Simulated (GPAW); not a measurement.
## SnS2 (Berndtite-2T): optical spectrum from first principles

Aim: the dielectric function of SnS2 (Berndtite-2T), and the optical constants that follow from it. The cell comes from an older database entry, whose edges can differ from later determinations, mostly by under a per cent.

Calculated with GPAW 26.7.0; DFT, PBE, plane-wave PAW (GPAW data sets), scalar-relativistic, RPA, optical limit.

Report form: the programs' logs are mostly left out.

The database entry behind the starting cell differs from later determinations by our own check (c about 0.5 % short), so it need not match the best structure at ambient conditions.

## (1) The structure

The structure is trigonal, space group P-3m1 (No. 164). Conventional cell: a = 3.639 Å, b = 3.639 Å, c = 5.868 Å, α = 90.00°, β = 90.00°, γ = 120.00°. Nearest to Sn lie 6 S at 2.56 Å. Nearest to S lie 3 Sn at 2.56 Å. Farther neighbours and most contacts between anions are not listed.

## (2) Ground state

The self-consistent density comes first; it also tells whether there is a gap, which decides the occupations and the need for a Drude term.

This step: DFT, PBE, plane-wave PAW (GPAW data sets), scalar-relativistic, ground state (GPAW 26.7.0).

Contents of gs.py:

```python
from ase import Atoms
from ase.dft.bandgap import bandgap
from gpaw import GPAW, PW, FermiDirac

atoms = Atoms(['Sn', 'S', 'S'],
              cell=[[3.639000000000, 0.000000000000, 0.000000000000],
                    [-1.819500000000, 3.151466444400, 0.000000000000],
                    [0.000000000000, 0.000000000000, 5.868000000000]],
              scaled_positions=[[0.000000000000, 0.000000000000, 0.000000000000],
                                [0.666666666700, 0.333333333300, 0.750000000000],
                                [0.333333333300, 0.666666666700, 0.250000000000]],
              pbc=[True, True, True])
atoms.calc = GPAW(mode=PW(500), xc='PBE', kpts={'size': (9, 9, 4), 'gamma': True},
                  occupations=FermiDirac(0.05), maxiter=150, txt='gs.txt')
print('energy (eV)', atoms.get_potential_energy())
print('Fermi level (eV)', atoms.calc.get_fermi_level())
print('valence electrons', atoms.calc.get_number_of_electrons())
print('gap (eV)', bandgap(atoms.calc, output=None)[0])
print('direct gap (eV)', bandgap(atoms.calc, direct=True, output=None)[0])
atoms.calc.write('gs.gpw')
```

Command:

```
> OMP_NUM_THREADS=1 python gs.py
```

Wall time 19 s (1 thread of Arm Neoverse V1, shared host); peak memory 0.17 GiB.

Read-outs, printed or worked out from the files:

| Property | Result |
| --- | --- |
| energy | -13.33 eV |
| Fermi energy | 5.528 eV |
| gap on the k-mesh | 1.455 eV |
| direct gap on the mesh | 1.930 eV |
| electrons | 26 |

There is a gap, 1.45 eV on this mesh (points off the mesh can give less), so no carriers' term is needed.

## (3) Bands for the response

The response needs many more empty bands than the density does.

This step: DFT, PBE, plane-wave PAW (GPAW data sets), scalar-relativistic, bands at fixed density (GPAW 26.7.0).

Contents of nscf.py:

```python
from ase.dft.bandgap import bandgap
from gpaw import GPAW, FermiDirac

calc = GPAW('gs.gpw').fixed_density(kpts={'size': (12, 12, 5), 'gamma': True}, nbands=51, convergence={'bands': 45},
                                    occupations=FermiDirac(0.001), txt='nscf.txt')
print('gap (eV)', bandgap(calc, output=None)[0])
print('direct gap (eV)', bandgap(calc, direct=True, output=None)[0])
print('top band over the Fermi level (eV)', min(calc.get_eigenvalues(kpt=k)[44] for k in range(len(calc.get_ibz_k_points()))) - calc.get_fermi_level())
calc.write('full.gpw', mode='all')
```

Command:

```
> OMP_NUM_THREADS=1 python nscf.py
```

Elapsed: 2.5 min, on 1 thread; peak memory 0.3 GiB.

Numbers from this step:

| Quantity | Value |
| --- | --- |
| gap on the k-mesh | 1.466 eV |
| direct gap on the mesh | 1.959 eV |

## (4) Dielectric function, RPA

Transitions between filled and empty bands, summed over the zone, give the optical response, so mesh, band count and broadening shape it.

The induced potential is part of this response.

This step: DFT, PBE, plane-wave PAW (GPAW data sets), scalar-relativistic, RPA, optical limit (GPAW 26.7.0).

Contents of df.py:

```python
from gpaw.response.df import DielectricFunction

df = DielectricFunction('full.gpw', frequencies={'type': 'nonlinear', 'domega0': 0.03, 'omega2': 8},
                        ecut=50,
                        eta=0.15,
                        nbands=45,
                        txt='df.txt')
for direction in ['x', 'z']:
    df.get_dielectric_function(xc='RPA', direction=direction, filename=f'df_{direction}.csv')
```

Command:

```
> OMP_NUM_THREADS=1 python df.py
```

It took 21 s on 1 thread; peak memory 0.3 GiB.

This step gave:

```
electronic dielectric constant ε∞, mean over x, y and z (by symmetry where fewer were run) : 7.211
main peak of Im epsilon, first axis                                                        : 5.510 eV
```

Values under the direct gap are tails of Lorentzian lines. Im ε against photon energy; read off at these points:

| photon energy (eV) | E ∥ x | E ∥ z |
| --- | --- | --- |
| 0.000 | 0 | 0 |
| 0.250 | 0.0261 | 0.0235 |
| 0.500 | 0.0540 | 0.0495 |
| 0.750 | 0.0858 | 0.0815 |
| 1.000 | 0.125 | 0.125 |
| 1.250 | 0.179 | 0.194 |
| 1.500 | 0.265 | 0.320 |
| 1.750 | 0.460 | 0.632 |
| 2.000 | 0.991 | 1.67 |
| 2.250 | 1.72 | 4.44 |
| 2.432 | 2.18 | 5.48 |
| 2.500 | 2.57 | 5.27 |
| 2.750 | 3.18 | 4.61 |
| 3.000 | 3.83 | 3.79 |
| 3.250 | 4.35 | 2.60 |
| 3.500 | 4.89 | 1.91 |
| 3.750 | 6.85 | 1.58 |
| 4.000 | 10.0 | 1.19 |
| 4.250 | 10.1 | 0.913 |
| 4.500 | 10.3 | 1.14 |
| 4.750 | 12.1 | 1.49 |
| 4.887 | 12.5 | 1.96 |
| 5.000 | 12.0 | 2.32 |
| 5.250 | 10.6 | 2.76 |
| 5.500 | 13.6 | 4.37 |
| 5.750 | 11.1 | 5.00 |
| 6.000 | 8.74 | 4.89 |
| 6.250 | 7.79 | 4.85 |
| 6.500 | 7.56 | 4.62 |
| 6.750 | 7.51 | 4.78 |
| 7.000 | 6.40 | 4.94 |
| 7.250 | 6.11 | 4.15 |
| 7.500 | 5.08 | 3.76 |
| 7.750 | 4.48 | 3.93 |
| 8.000 | 3.46 | 4.00 |
| 8.250 | 3.02 | 3.57 |
| 8.500 | 3.11 | 3.42 |
| 8.750 | 3.65 | 3.10 |
| 9.000 | 3.83 | 3.86 |
| 9.250 | 3.45 | 4.93 |
| 9.500 | 3.23 | 5.68 |
| 9.750 | 2.96 | 6.03 |
| 10.000 | 2.60 | 5.90 |
| 10.250 | 2.42 | 5.68 |
| 10.500 | 2.20 | 5.12 |
| 10.750 | 2.03 | 4.77 |
| 11.000 | 1.82 | 3.94 |
| 11.250 | 1.70 | 3.79 |
| 11.500 | 1.69 | 3.85 |
| 11.750 | 1.55 | 3.70 |
| 12.000 | 1.43 | 3.39 |
| 12.250 | 1.22 | 2.92 |
| 12.500 | 1.14 | 2.96 |
| 12.750 | 1.15 | 2.51 |
| 13.000 | 1.06 | 2.10 |
| 13.250 | 1.03 | 1.73 |
| 13.500 | 0.984 | 1.58 |
| 13.750 | 0.996 | 1.50 |

The Re ε by photon energy:

```
photon energy (eV)   E ∥ x   E ∥ z
               0.0    7.92    5.79
               0.5    8.01    5.87
               1.0    8.30    6.14
               1.5    8.90    6.79
               2.0    9.97    8.38
               2.5    10.8    5.41
               3.0    10.5    2.91
               3.5    11.1    3.16
               4.0    10.9    3.77
               4.5    7.86    5.10
               5.0    3.65    5.99
               5.5    2.22    6.50
               6.0   -1.72    4.36
               6.5   -1.14    3.35
               7.0   -2.14    2.51
               7.5   -2.46    2.37
               8.0   -2.25    2.11
               8.5  -0.822    2.17
               9.0   -1.29    3.61
               9.5   -1.45    2.61
              10.0   -1.52   0.947
              10.5   -1.44  -0.384
              11.0   -1.26   -1.03
              11.5   -1.04  -0.837
              12.0   -1.04   -1.45
              12.5  -0.749   -1.36
              13.0  -0.628   -1.61
              13.5  -0.471   -1.22
```

Reflectivity at normal incidence against photon energy; read off at these points:

| photon energy (eV) | E ∥ x (%) | E ∥ z (%) |
| --- | --- | --- |
| 0.00 | 22.6 | 17.0 |
| 0.50 | 22.8 | 17.3 |
| 1.00 | 23.5 | 18.1 |
| 1.50 | 24.8 | 19.9 |
| 2.00 | 27.1 | 24.2 |
| 2.28 | 28.1 | 27.5 |
| 2.50 | 29.2 | 25.4 |
| 3.00 | 29.9 | 19.1 |
| 3.50 | 31.6 | 11.8 |
| 4.00 | 37.6 | 11.5 |
| 4.50 | 36.8 | 15.6 |
| 4.93 | 41.1 | 19.4 |
| 5.00 | 40.9 | 19.7 |
| 5.50 | 44.6 | 24.5 |
| 5.66 | 47.0 | 25.4 |
| 6.00 | 44.6 | 23.6 |
| 6.50 | 41.1 | 22.3 |
| 7.00 | 43.7 | 24.0 |
| 7.50 | 45.0 | 19.2 |
| 7.85 | 46.4 | 20.2 |
| 8.00 | 45.1 | 20.5 |
| 8.50 | 31.7 | 17.8 |
| 9.00 | 36.5 | 19.7 |
| 9.50 | 37.9 | 26.5 |
| 9.82 | 40.7 | 29.6 |
| 10.00 | 39.8 | 30.4 |
| 10.50 | 40.4 | 33.1 |
| 11.00 | 39.9 | 34.5 |
| 11.50 | 37.0 | 33.0 |
| 12.00 | 39.3 | 37.9 |
| 12.18 | 40.1 | 37.6 |
| 12.50 | 36.2 | 37.2 |
| 13.00 | 34.1 | 43.4 |
| 13.25 | 32.2 | 44.8 |
| 13.50 | 30.5 | 41.2 |

Values under the direct gap are tails of Lorentzian lines. Im ε, E ∥ x against photon energy; read off at these points:

| photon energy (eV) | without local fields | with local fields |
| --- | --- | --- |
| 0.000 | 0 | 0 |
| 0.250 | 0.0302 | 0.0261 |
| 0.500 | 0.0623 | 0.0540 |
| 0.750 | 0.0988 | 0.0858 |
| 1.000 | 0.144 | 0.125 |
| 1.250 | 0.204 | 0.179 |
| 1.500 | 0.299 | 0.265 |
| 1.750 | 0.505 | 0.460 |
| 2.000 | 1.05 | 0.991 |
| 2.250 | 1.84 | 1.72 |
| 2.500 | 2.81 | 2.57 |
| 2.750 | 3.58 | 3.18 |
| 3.000 | 4.47 | 3.83 |
| 3.250 | 5.14 | 4.35 |
| 3.500 | 5.92 | 4.89 |
| 3.750 | 8.67 | 6.85 |
| 4.000 | 12.7 | 10.0 |
| 4.250 | 12.3 | 10.1 |
| 4.500 | 12.7 | 10.3 |
| 4.750 | 14.1 | 12.1 |
| 4.887 | 14.2 | 12.5 |
| 5.000 | 13.5 | 12.0 |
| 5.250 | 12.6 | 10.6 |
| 5.466 | 16.2 | 13.5 |
| 5.500 | 16.2 | 13.6 |
| 5.750 | 12.9 | 11.1 |
| 6.000 | 10.3 | 8.74 |
| 6.250 | 9.63 | 7.79 |
| 6.500 | 8.55 | 7.56 |
| 6.750 | 7.56 | 7.51 |
| 7.000 | 6.34 | 6.40 |
| 7.250 | 6.02 | 6.11 |
| 7.500 | 5.03 | 5.08 |
| 7.750 | 4.37 | 4.48 |
| 8.000 | 3.65 | 3.46 |
| 8.250 | 3.65 | 3.02 |
| 8.500 | 4.30 | 3.11 |
| 8.750 | 5.23 | 3.65 |
| 8.831 | 5.38 | 3.83 |
| 9.000 | 4.81 | 3.83 |
| 9.250 | 4.26 | 3.45 |
| 9.500 | 3.74 | 3.23 |
| 9.750 | 3.21 | 2.96 |
| 10.000 | 2.85 | 2.60 |
| 10.250 | 2.62 | 2.42 |
| 10.500 | 2.31 | 2.20 |
| 10.750 | 2.14 | 2.03 |
| 11.000 | 1.90 | 1.82 |
| 11.250 | 1.81 | 1.70 |
| 11.500 | 1.77 | 1.69 |
| 11.750 | 1.58 | 1.55 |
| 12.000 | 1.37 | 1.43 |
| 12.250 | 1.20 | 1.22 |
| 12.500 | 1.22 | 1.14 |
| 12.750 | 1.20 | 1.15 |
| 13.000 | 1.12 | 1.06 |
| 13.250 | 1.10 | 1.03 |
| 13.500 | 1.07 | 0.984 |
| 13.750 | 1.01 | 0.996 |

Values under the direct gap are tails of Lorentzian lines. Loss function −Im 1/ε at q → 0 against energy loss; read off at these points:

```
energy loss (eV)    E ∥ x    E ∥ z
             0.0        0        0
             0.5   8.4e-4  0.00144
             1.0  0.00182  0.00332
             1.5  0.00335  0.00692
             2.0  0.00987   0.0228
             2.5   0.0210   0.0925
             3.0   0.0305    0.166
             3.5   0.0334    0.140
             4.0   0.0457   0.0761
             4.5   0.0613   0.0416
             5.0   0.0762   0.0562
             5.5   0.0716   0.0711
             6.0    0.110    0.114
             6.5    0.129    0.142
             7.0    0.141    0.161
             7.5    0.159    0.190
             8.0    0.203    0.196
             8.5    0.301    0.209
             9.0    0.235    0.138
             9.5    0.257    0.145
            10.0    0.287    0.165
            10.5    0.318    0.194
            11.0    0.372    0.238
            11.5    0.428    0.248
            12.0    0.457    0.249
            12.5    0.613    0.279
            13.0    0.699    0.300
            13.5    0.827    0.397
```

Optical constants at common wavelengths, from n + ik = √ε:

```
wavelength (nm)   n x    k x  R (%) x   1/α x   n z    k z  R (%) z   1/α z
           1550  2.86  0.016     23.2  7.6 µm  2.45  0.018     17.7  6.8 µm
           1064  2.91  0.027     23.8  3.1 µm  2.51  0.033     18.5  2.6 µm
            633  3.15  0.142     26.9  354 nm  2.88  0.247     23.8  203 nm
            450  3.24  0.490     28.9   73 nm  2.30  1.003     22.6   36 nm
            365  3.36  0.681     31.0   43 nm  1.84  0.587     12.5   49 nm
            308  3.56  1.445     37.7   17 nm  1.98  0.290     11.6   84 nm
            193  1.84  2.112     41.3  7.3 nm  2.15  1.086     22.5   14 nm
```

Below the direct gap, k and the depth come from the tails of the Lorentzian lines, not from transitions.

Rows near the edge hang on the gap, which this functional as a rule makes too small, and phonon-assisted absorption is left out.

At 1064 nm the birefringence n(z) − n(x) is -0.398: the crystal is uniaxial negative at this level.

## (5) Summary of results

- electronic dielectric constant ε∞, mean over x, y and z (by symmetry where fewer were run) (RPA): 7.21
- main peak of Im epsilon, first axis: 5.51 eV

What this shows: At this level (PBE, RPA) SnS2 has a mean ε∞ = 7.21 and n = 2.86 at 1550 nm (E ∥ x), and Im ε peaks at 5.5 eV (E ∥ x). On the mesh the gap is 1.47 eV and the least direct gap 1.96 eV, so on this mesh the band edges lie at different points. Local fields change the static value along x from 8.94 to 7.92 (-11 %). Distinct maxima of Im ε, read by a parabola through the highest points, lie at 4.90 eV (13), 5.51 eV (14) and 8.92 eV (4.0) for E ∥ x. The static values by axis are 7.92 (x), 5.79 (z). At 1064 nm the birefringence n(z) − n(x) is -0.398: the crystal is uniaxial negative at this level. Excitons and phonon-assisted transitions are missing; PBE gaps are as a rule too small, which pulls the onset down and ε∞ up. Spin-orbit coupling is left out although heavy atoms are present. The sum runs over mesh points, so small or evenly spaced maxima can still be ripples of the mesh.

[Machine, clock and banner lines and Python warnings are left out of the logs.]

[Logs are printed without paths, hosts, clocks, repeated set-up lines and the standing remarks that a program may print on its own settings, such as how far it seeks lower states.]

[Hosts, paths, dates, database ids (printed as entryN), source tags and the programs' standing remarks are cut or masked in the printed files.]
